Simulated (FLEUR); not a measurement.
# FePt: the Fe moment in the antiferromagnetic q=(0,0,1/2) state from a Landau expansion

Ordered tetragonal FePt is a hard magnet used in recording media. Atomistic models of such media usually give each Fe atom a moment of fixed length and let only its direction change. Whether that is safe depends on how much the length changes when neighbouring Fe planes turn antiparallel, and on how much of the energy lies in forming the moments rather than in coupling them.

The inputs are computed in the local density approximation (LDA). All energies here and below are free energies at a smearing of 0.08 eV, so they include the entropy of the smeared occupations. This is the quantity that the self-consistent moment minimises, but it need not rank nearly equal orders as their ground-state energies would. Starting structures of one or more of the runs came from the Crystallography Open Database; the cell is the measured one, not relaxed.

| quantity | symbol | value | unit | origin |
| --- | --- | --- | --- | --- |
| energy of the ferromagnetic state less the unpolarised one, per Fe atom | E_F | −538.1 | meV | computed [1] |
| the same for the antiferromagnetic state | E_A | −548.3 | meV | computed [1] |
| Fe site moment, ferromagnetic state | m_F | 2.906 | μB | computed [1] |

[1] Computed: FLEUR, LDA (VWN), smearing 0.08 eV, collinear, self-consistent; cells on matched meshes.

## A student's solution (contains a mistake)

Per Fe atom, with X = F or A for the order,

E = a_X m² + b m⁴

At the minimum E_X = −b m_X⁴, so

b = −E_F/m_F⁴ = 538.1 meV / (2.906 μB)⁴ = 7.545 meV/μB⁴

The quadratic coefficient is the energy divided by the squared moment:

a_F = E_F/m_F² = −538.1 meV / (2.906 μB)² = −63.72 meV/μB²

Since b is the same for both orders, the moments go as the fourth root of the energies:

E_A/E_F = (−548.3)/(−538.1) = 1.019

m_A = m_F (E_A/E_F)^(1/4) = 2.906 μB × 1.019^(1/4) = 2.920 μB

## Tutor: the quartic term takes back half

The coefficient a_F is wrong by a factor of two. The student divided the whole energy by m_F², as if the quartic term were absent, although b had just been found from it.

The units are right, so they give no warning. The slope does. With the student's two coefficients,

dE/dm = 2a_F m_F + 4b m_F³ = −2E_F/m_F

This is positive, not zero, so the moment would shrink. The energy at m_F would also be E_F − E_F = 0, no lower than the unpolarised state.

## The minimum, properly

The expansion keeps two even powers of m. The on-site terms are a m² and b m⁴; the pair terms are taken as quadratic and summed into j_X, so that a_X = a − j_X. Setting the slope to zero gives

m_X² = −a_X/2b

E_X = −a_X²/4b = −b m_X⁴

a_X = 2E_X/m_X²

The fourth-root rule follows if b is common to both orders. It does not use a_F, so the student's b and m_A stand.

## The energies reworked

a_F = 2 × (−538.1 meV) / (2.906 μB)² = −127.4 meV/μB²

δm = m_A − m_F = 2.920 − 2.906 = 0.0140 μB

a_A = −2b m_A² = −2 × 7.545 × 2.920² = −128.7 meV/μB²

At the fixed ferromagnetic moment, the two orders differ by

ΔE_rigid = (a_A − a_F) m_F² = (−128.7 + 127.4) × 2.906² = −11.0 meV

Completing the square, E = b(m² − m_A²)² − b m_A⁴ for order A, gives the further gain when the length adjusts:

E_relax = b(m_A² − m_F²)² = 7.545 × (2.920² − 2.906²)² = 0.0502 meV

These must satisfy E_A − E_F = ΔE_rigid − E_relax. The left side is −10.2 meV, so the rigid term should be about −10 meV. The value −11.0 meV suffers from subtracting two rounded coefficients, which can cost nearly 1 meV.

Finally, the order energy as a fraction of the formation energy is

η = |E_A − E_F|/|E_F| = |−548.3 + 538.1|/538.1 = 0.019

Within the model, then, the difference between the orders is counted almost wholly as intersite, since the on-site terms are taken to be the same for both. That does not make it exchange energy. Most of the 10.2 meV comes from the smearing: extrapolated to zero smearing, the antiferromagnetic state is still the lower one, but only slightly. ΔE_rigid and η therefore describe the two orders at this smearing, not in their ground states. Two orders fix only the difference j_A − j_F; they do not separate a from j_F itself.

| step | symbol | value | unit |
| --- | --- | --- | --- |
| quartic coefficient | b | 7.545 | meV/μB⁴ |
| quadratic coefficient, ferromagnetic order | a_F | −127.4 | meV/μB² |
| ratio of energies | E_A/E_F | 1.019 | – |
| predicted moment of the antiferromagnetic state | m_A | 2.920 | μB |
| predicted change of the moment | δm | 0.0140 | μB |
| quadratic coefficient, antiferromagnetic order | a_A | −128.7 | meV/μB² |
| energy difference at the rigid ferromagnetic moment | ΔE_rigid | −11.0 | meV |
| gain from relaxing the size | E_relax | 0.0502 | meV |
| order energy over formation energy, small for a localised moment | η | 0.019 | – |

## Against the self-consistent moment

The reference is the self-consistent LDA moment in the same atomic sphere, not a measurement.

| quantity | this estimate | held against | unit | estimate less reference |
| --- | --- | --- | --- | --- |
| Fe moment, antiferromagnetic state | 2.920 | 2.844 (a) | μB | +0.076 (+2.7 %) |
| change of the moment | 0.0140 | −0.0613 (a) | μB | +0.0753 |

(a) Full calculation: FLEUR, LDA (VWN), k mesh 10×10×5, smearing 0.08 eV, self-consistent moment in the same sphere.

The 2.7 % agreement in m_A is mostly the input m_F returned. The real test is δm, and there the model has the wrong sign. Assuming no change at all would have done better.

## What the wrong sign rules out

Near saturation the energy rises more steeply than m⁴. This makes the change smaller but cannot reverse it. Let f(m) be any on-site energy common to both orders. Each moment minimises its own energy:

f(m_F) − j_F m_F² ≤ f(m_A) − j_F m_A²

f(m_A) − j_A m_A² ≤ f(m_F) − j_A m_F²

Adding the two gives

(j_A − j_F)(m_A² − m_F²) ≥ 0

The lower state has the larger j, so its moment cannot be the smaller one. Steepness therefore explains at most 0.014 μB of the 0.0753 μB miss.

Platinum is the next suspect. In the ferromagnet it is polarised by Fe; in the q=(0,0,1/2) state each Pt plane lies midway between opposite Fe planes, and its net moment vanishes by symmetry. But a Pt moment p that costs αp² and gains γmp settles at p = γm/2α and lowers the energy by γ²m²/4α. That is quadratic in m and merely joins j_F. Through its energy, Pt can break the rule only by responding nonlinearly.

Other orders show where the break lies. The last column uses the same rule, with the energy ratio rounded to three decimals.

For reference: other antiferromagnetic orders (computed: FLEUR, LDA (VWN), smearing 0.08 eV, collinear, self-consistent; cells on matched meshes):

| order | E less unpolarised (meV) | computed moment (μB) | moment by the same rule (μB) |
| --- | --- | --- | --- |
| q=(0,1/2,0) | −538.1 | 2.815 | 2.906 |
| q=(0,1/2,1/2) | −357.0 | 2.796 | 2.622 |

The q=(0,1/2,0) state has the ferromagnet's free energy at this smearing, but a moment smaller by about 0.09 μB. Its energy at zero smearing is left out here, so the match should not be read as equal ground-state energies. Among the three antiferromagnetic orders, lower energy does go with larger moment, though the whole spread of moments is far smaller than predicted; the ferromagnet stands apart. Either its energy curve differs from the others by more than a quadratic term, or its sphere collects extra spin from polarised surroundings. In the full calculation Pt carries about 0.4 μB parallel to Fe, while the space between the spheres is slightly polarised the other way, so the surroundings do not all act in one direction. These numbers do not separate the two causes.

This also undoes the energy separation. Fitting b to the computed antiferromagnetic moment makes it roughly a tenth larger, which at m_F shifts the quartic energy by some 60 meV, several times the 10.2 meV to be divided. Nor does the small η prove weak coupling: the q=(0,1/2,1/2) state lies some 180 meV above the ferromagnet. What supports a fixed length is the computed moments themselves, which stay within about 4 % of the ferromagnetic value in all these orders.

## The limiting input

The predicted moment is proportional to m_F, but its change is limited by the small difference between two large energies:

δm ≈ (m_F/4) (E_A − E_F)/E_F

Each 10 meV in E_A − E_F moves δm by about 0.014 μB. Most of the 10.2 meV is due to the smearing; without it the predicted rise in the moment would shrink along with the difference, but would remain a rise. These LDA energies thus favour the antiferromagnetic state only weakly, whereas ordered FePt is known as a ferromagnet. For the real compound the doubt in E_A − E_F is at least as large as the difference itself. Reversing the difference would mend the sign of δm but not its size. To reach the computed change, E_A would have to lie roughly 45 meV above E_F, a shift of some 55 meV, too much to put down to numerical scatter on matched meshes, or to the smearing, whose removal takes back less than the 10.2 meV. Against the full calculation, the model's own assumptions, a common b and a sphere moment that reflects the Fe atom alone, are therefore a worse limit than any input.

Wall times in the study that this comes from, which may hold more runs than are used here (FLEUR, SCF, FePt), all on 4 MPI ranks of Intel Xeon Platinum 8375C at 2.90GHz (Ice Lake), shared host:

| level | atoms | k-mesh | runs | wall time |
| --- | --- | --- | --- | --- |
| LDA, LAPW, spin-polarised | 2 | 10×10×10 | 1 | 24 s |
| LDA, LAPW, spin-polarised | 4 | 10×5×10 | 2 | 89 s to 1.8 min each |
| LDA, LAPW, spin-polarised | 4 | 10×10×5 | 1 | 54 s |
| LDA, LAPW | 2 | 10×10×10 | 1 | 12 s |
| LDA, LAPW, spin-orbit | 4 | 10×10×5 | 2 | 6.5 to 12 min each |
